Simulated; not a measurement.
# CdCl2: complex band structure

How good a tunnel barrier is CdCl2, and along which direction does it leak most?

Calculated with an electronic-structure code; PBE DFT, plane waves, PAW files, in the first sound run; inputs show where later runs differ.

### Step 1. The starting structure

Symmetry: P1, No. 1, triclinic system. Conventional cell: a = 4.112 Å, b = 4.115 Å, c = 5.167 Å, α = 89.75°, β = 89.58°, γ = 89.91°. Cd has 4 Cl at 2.49 to 2.50 Å nearest. Cl has 2 Cd at 2.49 to 2.50 Å nearest. Nearest to Cl lie 2 Cd at 2.49 to 2.50 Å. Farther neighbours and most contacts between anions are not listed.

### Step 2. Band edges

The energy window and the wavevectors of the next steps follow from the band edges, so these are searched first, off the mesh as well.

Contents of input.yaml:

```yaml
crystal:
  lattice:
    - [4.1121126464, 0.0, 0.0]
    - [0.0065582413, 4.1153027394, 0.0]
    - [0.0377306957, 0.0223265888, 5.167053538]
  atoms:
    - { symbol: Cd, position: [0.83487834, 0.15918511, 0.99284558] }
    - { symbol: Cl, position: [0.33037814, 0.16628932, 0.2662426] }
    - { symbol: Cl, position: [0.82063552, 0.66166458, 0.72032984] }
kpoints:
  mp_grid: { grid: [6, 6, 5] }
  band_path: { path: [VBM, CBM], npoints: 30 }
scf:
  occupations: { method: fixed }
hamiltonian:
  xc: pbe
output:
  eigenvalues: true
```

Command:

```sh
$ dft run input.yaml --threads 2 --pin off --max-ram 4096MiB --backend cpu --events-out ev --progress --plain --runs-dir out
```

Numbers of over 12 decimals in the logs are rounded to 6 here.

The log of the run:

```text
Engine: dft, x86_64-unknown-linux-gnu
Pseudopotentials: kind: paw
Pseudopotential: Cd, paw, valence charge 20, recommended cutoff 420 eV (normal), Cd.paw
Pseudopotential: Cl, paw, valence charge 7, recommended cutoff 420 eV (normal), Cl.paw
Functional definition: PBE
  parameter kappa = 0.804
  parameter beta = 0.066725
  exchange = pbe_x(kappa = kappa, mu = beta*pi^2/3)
  correlation = pbe_c(beta = beta)
Crystal: 3 atoms, lattice volume = 87.440 Å³
Basis set: ecut = 420 eV, 1689 PW (Γ)
Bands: 21, of which v1, the nominal top of the filled ones, is band 17 counted from 1 (16 counted from 0)
Symmetry: 1 space group operations
Space group: P1 (ITA 1), of the structure as read, at distance tolerance 4.4e-5 Å
k-points: 92 of 180 (time reversal used)
Non-local potential: Cd, projectors of the file, l = 0: 3, l = 1: 2, l = 2: 2, l = 3: 1
Non-local potential: Cl, projectors of the file, l = 0: 2, l = 1: 2, l = 2: 2
PAW form: soft (Blöchl's): semilocal exchange-correlation on the pseudo side does not see the compensation charge
PAW one-centre angular grid: Cd, 590 points (default); XC on 64 Gauss nodes
PAW one-centre angular grid: Cl, 110 points (default); XC on 64 Gauss nodes
Initial density: superposition of atomic densities (neutral atoms: chi_scale 0, normalization atom), corrected by the library's trained network
Initial wavefunctions: pseudopotential atomic-orbital guess
Functional: x = pbe(κ = 0.804, μ = 0.219515), c = pbe(β = 0.066725)
SCF iter   1: F=—  HF=-10416.589042 eV  |F-HF|=—  |Δ(HF+E_count)|=         —  Δρ=7.98e-4  dr2=6.49e-4  ethr=1.77e-3  ⟨swp⟩=4.3  Hψ=7792  notcnv=0  defer=160
preconditioner: auto → Resta (q_TF=auto, 2.331 Å⁻¹)  ε∞=3.7  [insulator: Δε(μ)=2.977 eV  Ē_g=12.360 eV  n_scr=18 (ndim 8)  ℏωp=20.2 eV  f_vac=0.179  ε∞_Penn≈3.7]
SCF iter   2: F=—  HF=-10416.590311 eV  |F-HF|=—  |Δ(HF+E_count)|=   1.27e-3  Δρ=3.02e-4  dr2=5.42e-5  ethr=1.91e-6  ⟨swp⟩=2.8  Hψ=4471  notcnv=0  defer=184
SCF iter   3: F=—  HF=-10416.590337 eV  |F-HF|=—  |Δ(HF+E_count)|=   2.59e-5  Δρ=1.47e-4  dr2=1.64e-5  ethr=1.60e-7  ⟨swp⟩=2.9  Hψ=3448  notcnv=0  defer=161
SCF iter   4: F=—  HF=-10416.590350 eV  |F-HF|=—  |Δ(HF+E_count)|=   1.30e-5  Δρ=2.60e-5  dr2=8.47e-7  ethr=4.82e-8  ⟨swp⟩=2.0  Hψ=3146  notcnv=0  defer=184
SCF iter   5: F=—  HF=-10416.590350 eV  |F-HF|=—  |Δ(HF+E_count)|=   3.41e-7  Δρ=1.23e-5  dr2=1.47e-7  ethr=2.49e-9  ⟨swp⟩=2.1  Hψ=2899  notcnv=0  defer=184
SCF iter   6: F=-10416.590350 eV  HF=-10416.590350 eV  |F-HF|=9.52e-9  |Δ(HF+E_count)|=   9.24e-8  Δρ=2.53e-6  dr2=1.05e-8  ethr=2.94e-10  ⟨swp⟩=6.0  Hψ=6976  notcnv=0
SCF 1 converged in 6 iterations: F = -10416.590350 eV  dr2 = 1.05e-8
  greatest PAW one-centre occupation: 1.000 electrons in one spin orbital (limit 2), on the Cd atom at site 0 (counted from 0), in its partial waves of l = 0
NSCF: frozen V_eff on 112 k-points
NSCF: frozen V_eff on 112 k-points
[...]
SCF converged after 6 iterations
Free energy (F): -10416.590350 eV
Harris-Foulkes:  -10416.590350 eV  (|F-HF|=9.52e-9)
Internal energy: -10416.590350 eV  (E = F + TS)
E sigma→0 (E₀):  -10416.590350 eV
Fermi energy:    2.260686 eV
--- Per-component energies (eV) ---
  E_band       = -622.810185
  E_kinetic    = 825.851326
  E_local      = -5069.913274  (includes V_loc(G=0)·N_el)
  E_nonlocal   = 91.999475
  E_hartree    = 2264.527823
  E_xc         = -389.642766
  E_vxc        = -463.799896  (∫ρ·V_xc dr)
  E_paw        = -5403.228418  (= ΣΔE_a)
  E_vpaw       = -536.004179  (= ΣTr[D̂ρ^β])
  E_aug_tail   = 0.000195  (compensation charges beyond the density's cutoff)
  E_ewald      = -2736.184712
  E_smearing   = -0.000000  (= −TS)
  E_closure    = -0.000000  (closes the sum)
  Σ components = -10416.590350   (vs F -10416.590350, Δ=0.00e0)
--- Band table (eV; the first three rows and the last of 92) ---
  k-point 0: bands = [... 13 lower, 0.8857, 2.1848, 2.2580, 2.2607, 5.2370, 8.3439, 10.4604, 11.8660]
  k-point 1: bands = [... 13 lower, 0.9817, 1.9109, 2.1549, 2.1574, 5.7162, 8.4163, 10.6794, 11.8850]
  k-point 2: bands = [... 13 lower, 1.1871, 1.5255, 1.9368, 1.9392, 6.5793, 8.3245, 11.2921, 11.9069]
  k-point 91: bands = [... 13 lower, 0.8636, 0.8678, 1.1255, 1.6570, 8.3497, 9.8990, 9.9049, 12.3423]
```

Wall time 27 s (2 threads of Intel Xeon 6975P-C (Granite Rapids), shared host); peak memory 0.48 GiB; 46 s of CPU time.

Numbers from this step:

| Property | Result |
| --- | --- |
| free energy | -10416.5904 eV |
| Fermi energy | 2.261 eV |
| gap on the k-mesh | 2.976 eV |
| gap on path | 2.976 eV, by band count; negative where bands overlap |
| direct gap on path | 2.976 eV |
| edge places on path | 0, 0 1/A along the path |

Levels at VBM (eV): -6.61, -6.61, -6.38, -6.27, -6.16, -2.33, -1.38, -1.37, -0.08, 0.00, 0.00, 2.98, 6.08.

The searched edges give 2.98 eV, as on the mesh.

### Step 3. Complex bands, plane (010), k-mesh 5×6×6

This step: PBE DFT, plane waves, PAW files; complex bands by layer matching along the plane's normal.

The same crystal is laid in a cell whose first two vectors span the (010) plane (indices of the standard conventional cell, whose axes can be ordered otherwise than in the bulk input). At fixed energy and wavevector in the plane the solver finds all kz, real and complex. A few wavevectors are listed, (0, 0) and (0.5, 0) in units of the plane's reciprocal vectors; the slowest state needn't be among them.

Contents of input.yaml:

```yaml
crystal:
  lattice:
    - [5.1672395287, 0.0, 0.0]
    - [0.0300262587, 4.1120030205, 0.0]
    - [-0.017829272, -0.006428225, 4.1152643223]
  atoms:
    - { symbol: Cd, position: [0.00715442, 0.16512166, 0.15918511] }
    - { symbol: Cl, position: [0.7337574, 0.66962186, 0.16628932] }
    - { symbol: Cl, position: [0.27967016, 0.17936448, 0.66166458] }
kpoints:
  mp_grid: { grid: [5, 6, 6] }
scf:
  occupations: { method: fixed }
hamiltonian:
  xc: pbe
output:
  eigenvalues: true
  transmission:
    leads: [[0, 0]]
    kpoints: [[0.0, 0.0], [0.5, 0.0]]
    e_range: [-1.0, 3.98]
    de: 0.1
```

The log of the run:

```text
[...]
Crystal: 3 atoms, lattice volume = 87.440 Å³
Basis set: ecut = 420 eV, 1689 PW (Γ)
Bands: 21, of which v1, the nominal top of the filled ones, is band 17 counted from 1 (16 counted from 0)
Symmetry: 1 space group operations
[...]
k-points: 92 of 180 (time reversal used)
[...]
SCF iter   1: F=—  HF=-10416.589034 eV  |F-HF|=—  |Δ(HF+E_count)|=         —  Δρ=7.99e-4  dr2=6.51e-4  ethr=1.77e-3  ⟨swp⟩=4.3  Hψ=7792  notcnv=0  defer=162
[...]
SCF iter   6: F=-10416.590350 eV  HF=-10416.590350 eV  |F-HF|=9.41e-9  |Δ(HF+E_count)|=   9.12e-8  Δρ=2.54e-6  dr2=1.06e-8  ethr=2.94e-10  ⟨swp⟩=6.0  Hψ=6996  notcnv=0
SCF 1 converged in 6 iterations: F = -10416.590350 eV  dr2 = 1.06e-8
[...]
transmission: 6 of 12 steps passed
transmission: 12 of 12 steps passed
SCF converged after 6 iterations
Free energy (F): -10416.590350 eV
[...]
Internal energy: -10416.590350 eV  (E = F + TS)
E sigma→0 (E₀):  -10416.590350 eV
Fermi energy:    2.260686 eV
[...]
--- Band table (eV; the first three rows and the last of 92) ---
  k-point 0: bands = [... 13 lower, 0.8857, 2.1848, 2.2580, 2.2607, 5.2370, 8.3439, 10.4604, 11.8660]
  k-point 1: bands = [... 13 lower, 0.9782, 1.8925, 2.0374, 2.2149, 5.7920, 8.7519, 10.4846, 11.8813]
  k-point 2: bands = [... 13 lower, 1.1939, 1.3831, 1.6393, 2.0960, 6.7442, 9.5782, 10.1454, 11.9723]
  k-point 91: bands = [... 13 lower, 1.1099, 1.5167, 1.9042, 2.1048, 6.9344, 9.2168, 10.7537, 11.0048]
--- Transmission ---
  basis      : 183 plane waves across, 6 finite elements along
  points     : 2, as listed
  energies   : 50 from -1.000000 to 3.900000 eV about the Fermi level, 0.100000 eV apart; the leads are filled to 1.488134 eV, and channels, transmission and decay are at 1.500000 eV
  crystal 0  : Cl2Cd1, at the sites [0, 0], period 4.1153 Å: whole cells are its period
    offset         : up to 0.0000 Å between an atom of the period and one for which it stands
    channels       : 0.000000e0 a spin
    conductance    : none, the energies end too early or step too widely for 300 K: set another output.transmission.e_range or a lower de, or, where they end at an eighth of basis.ecutwfc, a higher one
    slowest decay  : 0.2691 /Å at (0.0000, 0.0000)
```

It took 26 s on 2 threads; peak memory 0.54 GiB; 48 s of CPU time.

This step gave:

```
level to which the leads are filled                       : 1.488 eV from the Fermi level
decay constant at the filling level, zone centre          : 0.2691 Å⁻¹
decay constant at the filling level, slowest listed point : 0.2691 Å⁻¹
```

K parallel (0, 0); values up to 1.5 1/Å, a degenerate pair printed once or twice; energies at which all values exceed this have no row. Table of Im kz of the slowest decaying states by energy, zero at the highest filled level on the SCF mesh:

| energy (eV) | decay 1 (Å⁻¹) | decay 2 (Å⁻¹) | decay 3 (Å⁻¹) | decay 4 (Å⁻¹) |
| --- | --- | --- | --- | --- |
| -1.00 | 0.00826 | 0.257 | 1.12 | 1.29 |
| -0.80 | 0.194 | 0.303 | 1.10 | 1.30 |
| -0.50 | 0.254 | 0.354 | 1.08 | 1.28 |
| -0.30 | 0.144 | 0.379 | 1.07 | 1.23 |
| 0.00 | 0.00222 | 0.0562 | 0.183 | 0.401 |
| 0.20 | 0.153 | 0.380 | 0.561 | 1.03 |
| 0.50 | 0.219 | 0.459 | 0.898 | 1.00 |
| 0.70 | 0.242 | 0.500 | 0.936 | 0.983 |
| 1.00 | 0.262 | 0.553 | 0.952 | 0.975 |
| 1.20 | 0.269 | 0.585 | 0.928 | 0.994 |
| 1.40 | 0.270 | 0.555 | 0.679 | 0.898 |
| 1.70 | 0.264 | 0.551 | 0.813 | 1.02 |
| 1.90 | 0.255 | 0.549 | 0.827 | 1.03 |
| 2.20 | 0.232 | 0.546 | 0.850 | 1.03 |
| 2.40 | 0.208 | 0.542 | 0.867 | 1.04 |
| 2.70 | 0.153 | 0.534 | 0.908 | 1.04 |
| 2.90 | 0.0837 | 0.528 | 0.947 | 0.959 |
| 3.20 | 0.515 | 0.875 | 0.964 | 1.03 |
| 3.40 | 0.504 | 0.843 | 0.962 | 1.03 |
| 3.70 | 0.486 | 0.805 | 0.951 | 1.02 |
| 3.90 | 0.472 | 0.782 | 0.941 | 1.01 |

K parallel (0.5, 0); values up to 1.5 1/Å, a degenerate pair printed once or twice; energies at which all values exceed this have no row. Table of Im kz of the slowest decaying states by energy, zero at the highest filled level on the SCF mesh:

```csv
energy (eV),decay 1 (Å⁻¹),decay 2 (Å⁻¹),decay 3 (Å⁻¹),decay 4 (Å⁻¹)
-1.0000,0.0379,0.530,0.954,0.990
-0.8000,0.0135,0.267,0.482,0.824
-0.5000,0.329,0.491,0.623,0.788
-0.3000,0.180,0.364,0.694,0.752
0.0000,0.426,0.465,0.500,0.596
0.2000,0.432,0.567,0.581,0.591
0.5000,0.432,0.586,0.648,0.670
0.7000,0.432,0.594,0.679,0.706
1.0000,0.432,0.605,0.708,0.745
1.2000,0.432,0.611,0.719,0.765
1.5000,0.429,0.618,0.672,0.786
1.7000,0.427,0.622,0.655,0.802
2.0000,0.422,0.625,0.631,0.815
2.2000,0.417,0.614,0.626,0.822
2.5000,0.408,0.585,0.625,0.829
2.7000,0.400,0.563,0.624,0.833
3.0000,0.386,0.526,0.620,0.836
3.2000,0.375,0.496,0.616,0.835
3.5000,0.354,0.442,0.608,0.830
3.7000,0.336,0.396,0.600,0.825
```

At the listed wavevectors the last open channel is at -0.10 eV and the next at +3.00 eV on the grid. At +1.50 eV, the grid energy nearest the filling level (the middle of the gap on the SCF mesh), the slowest state at the listed wavevectors decays with κ = 0.269 Å⁻¹, its amplitude falling by e over 3.7 Å. Through 1 nm of this crystal that state's transmission falls by exp(−2 × 0.269 Å⁻¹ × 10 Å) = 0.0046.

### Step 4. Decay over the two-dimensional zone, plane (010), k-mesh 5×6×6

The listed points could miss the slowest state, so one energy near mid-gap is solved on a mesh of 10×12.

input.yaml, as its differences from that of step 3:

```diff
@@ -17,6 +17,2 @@
   eigenvalues: true
-  transmission:
-    leads: [[0, 0]]
-    kpoints: [[0.0, 0.0], [0.5, 0.0]]
-    e_range: [-1.0, 3.98]
-    de: 0.1
+  transmission: { leads: [[0, 0]], kmesh: [10, 12], e_range: [1.49, 1.5], de: 0.05 }
```

The log of the run:

```text
[...]
Crystal: 3 atoms, lattice volume = 87.440 Å³
Basis set: ecut = 420 eV, 1689 PW (Γ)
Bands: 21, of which v1, the nominal top of the filled ones, is band 17 counted from 1 (16 counted from 0)
Symmetry: 1 space group operations
[...]
k-points: 92 of 180 (time reversal used)
[...]
SCF iter   1: F=—  HF=-10416.589034 eV  |F-HF|=—  |Δ(HF+E_count)|=         —  Δρ=7.99e-4  dr2=6.51e-4  ethr=1.77e-3  ⟨swp⟩=4.3  Hψ=7792  notcnv=0  defer=162
[...]
SCF iter   6: F=-10416.590350 eV  HF=-10416.590350 eV  |F-HF|=9.41e-9  |Δ(HF+E_count)|=   9.12e-8  Δρ=2.54e-6  dr2=1.06e-8  ethr=2.94e-10  ⟨swp⟩=6.0  Hψ=6996  notcnv=0
SCF 1 converged in 6 iterations: F = -10416.590350 eV  dr2 = 1.06e-8
[...]
transmission: 48 of 372 steps passed
transmission: 96 of 372 steps passed
[...]
transmission: 372 of 372 steps passed
SCF converged after 6 iterations
Free energy (F): -10416.590350 eV
[...]
Internal energy: -10416.590350 eV  (E = F + TS)
E sigma→0 (E₀):  -10416.590350 eV
Fermi energy:    2.260686 eV
[...]
--- Band table (eV; the first three rows and the last of 92) ---
  k-point 0: bands = [... 13 lower, 0.8857, 2.1848, 2.2580, 2.2607, 5.2370, 8.3439, 10.4604, 11.8660]
  k-point 1: bands = [... 13 lower, 0.9782, 1.8925, 2.0374, 2.2149, 5.7920, 8.7519, 10.4846, 11.8813]
  k-point 2: bands = [... 13 lower, 1.1939, 1.3831, 1.6393, 2.0960, 6.7442, 9.5782, 10.1454, 11.9723]
  k-point 91: bands = [... 13 lower, 1.1099, 1.5167, 1.9042, 2.1048, 6.9344, 9.2168, 10.7537, 11.0048]
--- Transmission ---
  basis      : 183 plane waves across, 6 finite elements along
  points     : 62, standing for a mesh of 10 x 12
  energies   : 1 from 1.490000 to 1.490000 eV about the Fermi level; the leads are filled to 1.488134 eV, and channels, transmission and decay are at 1.490000 eV
  crystal 0  : Cl2Cd1, at the sites [0, 0], period 4.1153 Å: whole cells are its period
[...]
channels       : 0.000000e0 a spin
    conductance    : none, crystal 0 has no channel at the energies, or these end too early or step too widely for 300 K: set another output.transmission.e_range or a lower de, or, where they end at an eighth of basis.ecutwfc, a higher one
    slowest decay  : 0.2692 /Å at (0.0000, 0.0000)
```

Wall time 58 s (2 threads); peak memory 0.6 GiB; 1.7 min of CPU time.

This step gave:

```
least decay constant on the mesh : 0.2692 Å⁻¹
```

Slowest decay constant (1/Å; 0 where a channel is open) over k1 and k2. At 1.4900 eV from the Fermi level.

Ten even steps from '0' (0.269) to '9' (0.429):
```
4567888765
5566777665
7765555567
9875434578
9975212579
9974101479
9975212579
9875434578
7765555567
5566777665
4567888765
4467898764
```
Columns: k1 (b1) from -0.5 to 0.4; rows upwards: k2 (b2) from -0.5 to 0.417.

The least value on the mesh is 0.269 Å⁻¹ at +1.49 eV. At that energy the listed points give about 0.269 Å⁻¹ by interpolation, so the mesh holds no clearly slower state.

(Continued in part 2 of 3.)

[Logs are printed without paths, hosts, clocks, repeated set-up lines and the standing remarks that a program may print on its own settings, such as how far it seeks lower states.]

[Hosts, paths, dates, database ids (printed as entryN), source tags and the programs' standing remarks are cut or masked in the printed files.]
